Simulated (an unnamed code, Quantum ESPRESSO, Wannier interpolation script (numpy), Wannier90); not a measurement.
# NiPt: anomalous Hall and Nernst conductivities from Wannier functions, part 4 of 4

How large a transverse current does the Berry curvature of NiPt drive, and how does it follow the filling?

Quantum ESPRESSO and Wannier90; PBE, plane waves, spinors with spin–orbit coupling; Wannier interpolation.

So far. Step 9 (Berry-phase sums): On the meshes from coarse to fine the spin Hall component z:xy at 300 K reads 1732, 1694 and 1681 (hbar/e) S/cm. The last step changes it by under 1 %, so at the Fermi energy the sum has settled for this model.

### 10. Spin Hall conductivity by postw90

Level of this step: PBE plane-wave DFT on spinors with spin-orbit coupling, PseudoDojo norm-conserving fully relativistic potentials; Wannier interpolation, rigid bands, intrinsic parts; majority spin along the axis (Wannier90).

postw90 gives one component by its own formula, as a check of size and sign.

w.win

```
(the same file with)
berry = true
berry_task = shc
shc_method = qiao
berry_kmesh = 15 15 12
shc_alpha = 1
shc_beta = 2
shc_gamma = 3
kubo_adpt_smr = false
kubo_smr_fixed_en_width = 0.1
fermi_energy_min = 20.1995
fermi_energy_max = 22.1995
fermi_energy_step = 0.1
```

Command:

```console
$ OMP_NUM_THREADS=1 mpirun -n 2 postw90.x w > shc.out
```

The program printed:

```text
[excerpt: banners, tables of k-points and intermediate centres left out]
                                    SYSTEM
                                    ------
                              Lattice Vectors (Ang)
                    a_1     2.709940   0.000000   0.000000
                    a_2     0.000000   2.709940   0.000000
                    a_3     0.000000   0.000000   3.578320
                   Unit Cell Volume:      26.27837  (Ang^3)
                        Reciprocal-Space Vectors (Ang^-1)
                    b_1     2.318570   0.000000   0.000000
                    b_2     0.000000   2.318570   0.000000
                    b_3     0.000000   0.000000   1.755904
 *----------------------------------------------------------------------------*
 |   Site       Fractional Coordinate          Cartesian Coordinate (Ang)     |
 +----------------------------------------------------------------------------+
 | ni   1   0.50000   0.50000   0.50000   |    1.35497   1.35497   1.78916    |
 | pt   1   0.00000   0.00000   0.00000   |    0.00000   0.00000   0.00000    |
 *----------------------------------------------------------------------------*
 *-------------------------------- POSTW90 -----------------------------------*
 |  Number of Wannier Functions               :                36             |
 |  Number of electrons per state             :                 1             |
 |  Scissor shift applied to conduction bands :             0.000             |
 |  Number of valence bands                   :       not defined             |
 |  Fermi energy     :      21 steps from   20.200 to   22.200 eV             |
 |  Output verbosity (1=low, 5=high)          :                 1             |
 |  Timing Level (1=low, 5=high)              :                 1             |
[... cut ...]
 +----------------------------------------------------------------------------+
 | Completeness relation is fully satisfied [Eq. (B1), PRB 56, 12847 (1997)]  |
 +----------------------------------------------------------------------------+
 |                  b_k Vectors (Ang^-1) and Weights (Ang^2)                  |
 |                  ----------------------------------------                  |
 |            No.         b_k(x)      b_k(y)      b_k(z)        w_b           |
 |            ---        --------------------------------     --------        |
 +----------------------------------------------------------------------------+
 |                           b_k Directions (Ang^-1)                          |
 |                           -----------------------                          |
 |            No.           x           y           z                         |
 |            ---        --------------------------------                     |
 +----------------------------------------------------------------------------+
 Reading restart information from file w.chk :
 written on   at 19:54:36 ... done
 Reading overlaps from w.mmn in get_AA_R
 Reading spin matrices from w.spn in get_SS_R : Created
 Reading spin matrices from w.spn in get_SHC_R : Created
 Reading overlaps from w.mmn in get_SHC_R
 Properties calculated in module  b e r r y
   * Spin Hall Conductivity
     Qiao's SHC (Phys.Rev.B 98.214402)
     Fermi energy scan
 Calculation started
 Interpolation grid: 15 15 12
 Using fixed smearing
       fixed smearing width    0.100 eV
 Output data files related to Spin Hall conductivity:
   * w-shc-fermiscan.dat
 All done: postw90 exiting
```

T = 0 K, mesh [15, 15, 12]. Spin Hall conductivity, z:xy against shift of the Fermi energy, zero at the Fermi energy typed for the model:

| shift of the Fermi energy (eV) | spin Hall conductivity, z:xy ((hbar/e) S/cm) |
| --- | --- |
| -1.000 | 243 |
| -0.900 | 508 |
| -0.800 | 512 |
| -0.700 | 717 |
| -0.600 | 1153 |
| -0.500 | 1167 |
| -0.400 | 1677 |
| -0.300 | 1618 |
| -0.200 | 1306 |
| -0.100 | 1321 |
| 0.000 | 1407 |
| 0.100 | 2046 |
| 0.200 | 1262 |
| 0.300 | 1608 |
| 0.400 | 1149 |
| 0.500 | 743 |
| 0.600 | 611 |
| 0.700 | 652 |
| 0.800 | 435 |
| 0.900 | 373 |
| 1.000 | 350 |

The scan is centred on the Fermi energy typed for the model. At zero temperature and on this coarse mesh it is a rough check: at zero shift it gives 1407, and the dense sum at 300 K gave 1681 for this component. The two also damp close pairs of states differently (0.1 and 0.02 eV), which matters where spin–orbit splittings are that small.

### 11. Size in conductance quanta

The volume an atom is 13.14 Å³, and its cube root, d = 2.36 Å, serves as a length scale. One conductance quantum over that length gives (e²/h)/d = 3.874×10⁻⁵ S / 2.36×10⁻⁸ cm = 1642 S/cm. The computed 1213 S/cm is 0.74 of that. For a sample with a resistivity of 50 μΩ cm (σ = 2×10⁴ S/cm, a value assumed for the example) the Hall angle would be 1213/20000 = 6.1 %.

### 12. Summary of results

* state: ferromagnetic
* anomalous Hall conductivity at 300 K (yz, zx, xy): 0, 0, 1213 S/cm
* anomalous Nernst conductivity at 300 K: 0, 0, -0.97 A/(m K), in doubt
* spin Hall conductivity z:xy (spin:current,field) at 300 K: 1681 (hbar/e) S/cm
* Wannier functions: 36, miss along the path 28 meV r.m.s. near the Fermi energy

At 300 K the intrinsic Hall conductivity along the spin axis is 1213 S/cm. The spin Hall conductivity z:xy is 1681 (hbar/e) S/cm, of the size found in the strongest spin Hall conductors. Within ±1.0 eV this spin Hall component is largest in size, about 1703, with the Fermi energy shifted by 0.05 eV; away from zero shift the mesh wasn't checked. In doubt: the Nernst value (not converged in the mesh). A shift of the Fermi energy by ±0.1 eV moves the largest component between 831 and 1374 S/cm. The curvature is concentrated in small spots (up to 578 Å² on the map), which is why the sums need dense meshes. The search found 14 touching points with a Chern number within 0.2 eV of the Fermi energy; their charges sum to +5, so the list is not whole. In the results only the spin Hall component with the spin along the moments is given; where spin–orbit splittings are small, it also hangs on the damping of close pairs (0.02 eV here). Only the intrinsic part is computed; wherever there are carriers, scattering adds side-jump and skew parts of either sign. The typed magnetic state was kept; it was not shown to be the lowest, and a real sample may order otherwise. The cell comes from a database of computed structures and need not be a phase that has been made.

[Logs and program files are shortened in this print: banners, set-up blocks, solver, clock and traceback lines can be left out without a mark of their own.]

[Logs are printed without paths, hosts, clocks, repeated set-up lines and the standing remarks that a program may print on its own settings, such as how far it seeks lower states.]

[Hosts, paths, dates, database ids (printed as entryN), source tags and the programs' standing remarks are cut or masked in the printed files.]

[Where a cell is said to come from a database of computed structures, the database is the Materials Project.]

[Lattice constants of own cells that a recipe calls measured were typed without a cited source.]

[This study's Quantum ESPRESSO runs used version 7.5.]
